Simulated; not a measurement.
# The substitutional impurity Pb_Si in SiO2 (P3_121) at charge −1, part 2 of 2

One charge state (−1) of a substitutional impurity in SiO2 (P3_121), run in a cell of 72 host atoms with 1 Si taken out and 1 Pb put in.

Plane-wave PAW DFT, r2SCAN; relaxation and single points of a defect supercell at fixed charge in a uniform background.

So far: Starting point; Relaxing the atoms, r2SCAN.

## (3) Single point

Level of this step: plane-wave PAW DFT, r2SCAN; single point of a charged defect supercell on the structure relaxed with r2SCAN; PAW set soft_1.

The relaxed structure is kept and the sampling changed to a 2×2×2 shifted mesh. This run also reports how far each state near the gap is spread, and the spin density at the nuclei.

The sampling is now a 2×2×2 shifted mesh.

File qm1_M1.point/input.yaml:

```yaml
crystal:
  checkpoint: "../qm1_M1.relax.run"
  host: checkpoint
total_charge: -1
basis:
  ecutwfc: 500
  xc_grid: 2
hamiltonian:
  xc: r2scan
  pseudopotentials: { kind: paw, paw: { folder: soft_1 } }
kpoints:
  mp_grid: { grid: [2, 2, 2], shift: [0.5, 0.5, 0.5] }
magnetization:
  spin_polarized: true
  initial_magnetization: 1
  spin_locking: { lock_magnetization: hard }
scf:
  occupations: { method: fermi_dirac, width: 0.01 }
  max_iter: 60
output:
  forces: true
  eigenvalues: true
  charged_corrections:
    epsilon: [2.49, 2.49, 2.52]
    static_epsilon: [4.64, 4.64, 4.86]
    defect_position: [0.265514, 0.265514, 0.5]
  eigenstates: { localisation: true }
  populations: true
  efg: {}
checkpoint:
  read: "../qm1_M1.relax.run"
  write: "../qm1_M1.point.run"
  compress: false
  write_wavefunctions: false
  write_every: 100000
```

Command:

```sh
$ dft run input.yaml --threads 4 --pin off --max-ram 15073MiB --backend cpu --events-out ev --progress --plain --runs-dir out
```

Numbers of over 12 decimals in the logs are rounded to 6 here.

What it wrote:

```text
[...]
crystal.checkpoint: the structure is that of <dir>, a `relax` run, at its step 10: its result, under r2scan at a charge of -1 e; 72 atoms read, 0 with a starting moment; crystal.structure_sha256 for this input is
Pb: output.efg is read without spin–orbit coupling, which moves field gradients at and beside such atoms by some per cent and up to a factor of two; PAW files take it under magnetization.noncollinear and magnetization.spin_orbit
[...]
Crystal: 72 atoms, lattice volume = 908.797 Å³
Basis set: ecut = 500 eV, 23025 PW (Γ), exchange–correlation on 144×144×160 points (8 copies of the dense FFT grid, shifted against one another)
Bands: 270, of which v1, the nominal top of the filled ones, is band 198 counted from 1 (197 counted from 0)
Symmetry: 1 space group operations
[...]
k-points: 4 of 8 (time reversal used)
[...]
Stability of the state it starts from, as read at its close in the collinear treatment: not read, because the mixer in use, unlike msr1, does not test its closes by its own steps (another_mixer); its run was given moments
Starting moments: Σ|m| = 1 μB on 72 of 72 sites; this step starts from the density that it was given
[...]
SCF iter   6: F=-53992.577226 eV  HF=-53992.577226 eV  |F-HF|=1.89e-9  |Δ(HF+E_count)|=   1.09e-8  Δρ=9.24e-7 (↑9.03e-7 ↓9.24e-7)  dr2=2.60e-8  dr2_τ=2.47e-10  dr2_m=1.24e-10  M=1.000 μB ∫|m|=1.231 μB  ethr=1.92e-11  ⟨swp⟩=3.5  Hψ=4984  notcnv=0
SCF 1 converged in 6 iterations: F = -53992.577226 eV  dr2 = 2.60e-8
[...]
this state was not tested for a lower state beside it, because the mixer in use, unlike msr1, does not test its closes by its own steps (another_mixer; see scf.mixing.algorithm and scf.lower_state_search)
SCF converged after 6 iterations
Magnetization: 1.0000 μB (198.0000 up, 197.0000 down)
Absolute magnetization: 1.1498 μB (∫|ρ↑−ρ↓|, with the PAW one-centre terms)
[...]
Per-site moments (μB) at R_I (Å): [(1.3468842471029945e-5, 0.663873), (0.000884317, 0.653754), (-3.471752897192382e-5, 0.663066), [... 69 left out ...]
Free energy (F): -53992.577226 eV
[...]
Internal energy: -53992.577226 eV  (E = F + TS)
E sigma→0 (E₀):  -53992.577226 eV
Fermi energy:    5.789847 (↑ 7.361572, ↓ 4.548034) eV
[...]
--- Forces (eV/Å), atoms counted from 1 ---
  atom   1  Si    -0.00076511    -0.00145741    -0.00155066
  atom   2  Si    -0.00552299    -0.00689790    -0.00021815
  [... 1 atom left out ...]
  atom   4  O      0.00588625    -0.00584028     0.00664375
  [... 4 atoms left out ...]
  atom   9  O     -0.00993782     0.00327247     0.00408422
  atom  10  Pb    -0.00103761     0.00365081     0.01022478
  [... 1 atom left out ...]
  atom  12  Si     0.00137565    -0.00548087     0.00210875
  [... 1 atom left out ...]
  atom  14  O      0.01176536    -0.00793794    -0.00580299
  [... 1 atom left out ...]
  atom  16  O     -0.00746059     0.01003364    -0.01216287
  [... 15 atoms left out ...]
  atom  32  O      0.00027690    -0.00109735    -0.00184748
  [... 5 atoms left out ...]
  atom  38  Si    -0.00103864    -0.00670930    -0.00807778
  [... 6 atoms left out ...]
  atom  45  O      0.00109735     0.00159952    -0.00267853
  [... 27 atoms left out ...]
  max |Σ_I F_I| component: 8.42e-4 eV/Å
--- PAW observables at the nuclei: V_zz in 10²¹ V/m², potentials from the cell's mean, atoms counted from 1 ---
  [... 2 lines on atoms farther from the defect left out ...]
  atom   2  Si V_zz =    -2.776856   η = 0.3113   by run symmetry: allowed
            electrostatic potential = -1355.167659 V   contact ρ = 12846.112924 e/Å³   contact ρ_s (e/Å³): all electrons +0.018464, valence +0.018827
  [... 2 lines on atoms farther from the defect left out ...]
  atom   4  O  V_zz =    -6.262280   η = 0.8422   by run symmetry: allowed
[...]
atom   9  O  V_zz =    +6.114954   η = 0.9747   by run symmetry: allowed
[...]
atom  10  Pb V_zz =    -6.733382   η = 0.9550   by run symmetry: allowed
[...]
atom  12  Si V_zz =    -2.798403   η = 0.2289   by run symmetry: allowed
[...]
atom  14  O  V_zz =    -6.245308   η = 0.9500   by run symmetry: allowed
[...]
atom  16  O  V_zz =    -6.074852   η = 0.9896   by run symmetry: allowed
[...]
atom  32  O  V_zz =    +8.764976   η = 0.2201   by run symmetry: allowed
[...]
atom  38  Si V_zz =    -2.538103   η = 0.4642   by run symmetry: allowed
[...]
atom  45  O  V_zz =    +8.749299   η = 0.2467   by run symmetry: allowed
[...]
F Makov-Payne    = n/a  (the rows are of the electrons' constant alone; dft place-levels tells what screens the charge)
[...]
--- Band table (eV; the first three rows and the last of 8) ---
[...]
[... further k-points left out ...]
--- Löwdin populations: 72 sites ---
  site symbol       q [e]    m [muB]
     0     Si      2.2040     0.0002
     1     Si      2.2609     0.0011
  [... 1 atom left out ...]
     3      O      6.7994     0.1640
  [... 4 atoms left out ...]
     8      O      6.8055     0.1427
     9     Pb     12.6292     0.3491
  [... 1 atom left out ...]
    11     Si      2.2582     0.0027
  [... 1 atom left out ...]
    13      O      6.8050     0.1567
  [... 1 atom left out ...]
    15      O      6.8062     0.1326
  [... 15 atoms left out ...]
    31      O      6.7972    -0.0008
  [... 5 atoms left out ...]
    37     Si      2.2579     0.0014
  [... 6 atoms left out ...]
    44      O      6.7978    -0.0007
  [... 27 atoms left out ...]
  spilling = 0.013245 (of n_electrons = 395.000000)
```

Elapsed: 4.6 min, on 4 threads of Arm Neoverse V1, shared host; peak memory 6.3 GiB; 18 min of CPU time.

In the SCF lines HF is the Harris–Foulkes energy and dr2 the Hartree energy of the density residual, in eV; the loop may stop once dr2 is under the threshold and the program's other checks hold. Hψ counts applications of the Hamiltonian.

Under r2SCAN at a 2×2×2 shifted mesh the largest force component on this structure is 0.01 eV/Å.

From eigenstates.tsv, first k-point; energies on the run's zero. The participation number counts the atoms that a state is spread over, of 72; bands count from 0.

| spin | band | energy (eV) | occupation | participation | largest share on | share |
| --- | --- | --- | --- | --- | --- | --- |
| down | 191 | 2.367 | 1.00 | 13.4 | O4 | 0.15 |
| down | 192 | 2.444 | 1.00 | 10.6 | O16 | 0.18 |
| down | 193 | 2.769 | 1.00 | 4.5 | O9 | 0.42 |
| down | 194 | 2.815 | 1.00 | 5.5 | O16 | 0.31 |
| down | 195 | 2.849 | 1.00 | 6.5 | O14 | 0.28 |
| down | 196 | 2.893 | 1.00 | 6.6 | O4 | 0.25 |
| down | 197 | 6.215 | 0.00 | 5.6 | Pb10 | 0.31 |
| down | 198 | 9.753 | 0.00 | 63.8 | O59 | 0.03 |
| down | 199 | 10.287 | 0.00 | 45.7 | Pb10 | 0.07 |
| down | 200 | 10.393 | 0.00 | 50.0 | Pb10 | 0.05 |
| down | 201 | 10.683 | 0.00 | 51.9 | O67 | 0.04 |
| up | 192 | 2.259 | 1.00 | 15.9 | O16 | 0.16 |
| up | 193 | 2.627 | 1.00 | 8.5 | O16 | 0.22 |
| up | 194 | 2.677 | 1.00 | 4.4 | O9 | 0.44 |
| up | 195 | 2.706 | 1.00 | 4.9 | O14 | 0.36 |
| up | 196 | 2.751 | 1.00 | 5.9 | O16 | 0.30 |
| up | 197 | 5.378 | 1.00 | 5.6 | Pb10 | 0.31 |
| up | 198 | 9.735 | 0.00 | 64.4 | O59 | 0.03 |
| up | 199 | 10.170 | 0.00 | 24.1 | Pb10 | 0.15 |
| up | 200 | 10.322 | 0.00 | 41.2 | Pb10 | 0.08 |
| up | 201 | 10.659 | 0.00 | 51.3 | O72 | 0.04 |
| up | 202 | 10.788 | 0.00 | 32.6 | Pb10 | 0.12 |

Under r2SCAN at the first k-point of a 2×2×2 shifted mesh, the highest filled state is spin up, spread over 6 of 72 atoms, and the lowest empty one, 0.84 eV above it, is spin down, spread over 6 of 72 atoms.

Valence electrons by atom (Löwdin), nearest atoms first, with the excess over far atoms of the same element, which can also hold differences between inequivalent host sites (the log counts sites from 0):

| atom | distance from the centre (Å) | electrons | excess |
| --- | --- | --- | --- |
| Pb10 | 0.22 | 12.629 | - |
| O16 | 2.00 | 6.806 | 0.012 |
| O4 | 2.06 | 6.799 | 0.005 |
| O9 | 2.25 | 6.806 | 0.011 |
| O14 | 2.29 | 6.805 | 0.010 |
| Si12 | 3.10 | 2.258 | 0.051 |
| Si2 | 3.13 | 2.261 | 0.054 |
| O45 | 3.25 | 6.798 | 0.003 |

The largest moments in the atoms' spheres: O4 0.14, O14 0.14, O9 0.13, O16 0.12, Pb10 0.11, O40 0.01 μB.

Contact couplings A = (2/3) μ0 ge μB gN μN ρs / (2S h), for each element's most abundant magnetic isotope:

| atom | isotope | distance from the centre (Å) | contact spin density (e/Å³) | A (MHz) |
| --- | --- | --- | --- | --- |
| Pb10 | 207Pb | 0.22 | 267 | 37476.7 |
| O14 | 17O | 2.29 | 1.30 | -116.6 |
| O4 | 17O | 2.06 | 1.19 | -107.0 |
| O9 | 17O | 2.25 | 1.17 | -105.1 |
| O16 | 17O | 2.00 | 1.09 | -98.2 |
| O44 | 17O | 4.36 | 0.0741 | -6.7 |
| Si12 | 29Si | 3.10 | 0.0441 | -5.8 |
| O33 | 17O | 4.33 | 0.0621 | -5.6 |
| O40 | 17O | 4.56 | 0.0369 | -3.3 |
| O34 | 17O | 4.54 | 0.0322 | -2.9 |

## (4) Outcome

```json
{"charge": "−1", "total moment": "1.00 μB, locked in the input", "energy gained in the first finished relaxation of this state as set up": "20.45 eV, from the randomly displaced start", "largest displacement from the ideal sites": "0.73 Å", "neighbours of Pb10": "O 2.13, O 2.14, O 2.15, O 2.16, Si 3.21, Si 3.25, Si 3.26, Si 3.26 Å", "move of Pb10 off its site": "0.22 Å", "highest filled state at the first k-point": "spin up, spread over 6 of 72 atoms", "lowest empty state at the first k-point": "0.84 eV above it, spin down, spread over 6 of 72 atoms", "largest moment in an atom's sphere": "0.14 μB on O4; 1 other comes within a tenth of that", "largest contact hyperfine coupling": "37477 MHz (207Pb, Pb10)"}
```

What this shows: At charge −1 the cell relaxes by 20.45 eV from its start (a figure that depends in part on that start) in its first finished relaxation; after the last one (r2SCAN) atoms stand up to 0.73 Å from the ideal sites; at the first k-point the highest filled state is spread over 6 of 72 atoms and the lowest empty one lies 0.84 eV above it. The energy fell by 20.451 eV from the randomly displaced start; against the sites as typed, O14 ends farthest off, by 0.73 Å, once the mean shift is taken out. Atoms in the farther half of the cell moved by 0.12 Å (median): the host may distort by itself, the coarse k-points may move its atoms, or the cell is too small for the defect's strain, so these moves and energies may not be those of an isolated defect. What this leaves open: r2SCAN makes the gap too small and tends to spread out bound carriers; spin–orbit coupling, which can matter with heavy atoms, is left out.

[Logs are printed without paths, hosts, clocks, repeated set-up lines and the standing remarks that a program may print on its own settings, such as how far it seeks lower states.]

[Hosts, paths, dates, database ids (printed as entryN), source tags and the programs' standing remarks are cut or masked in the printed files.]

[A defect's name tells the site on which it was built; relaxed atoms can leave that site.]

[For some hosts the program warned that the k-mesh of the response run may be too coarse for force constants and the static dielectric constant; such warnings are not shown here.]
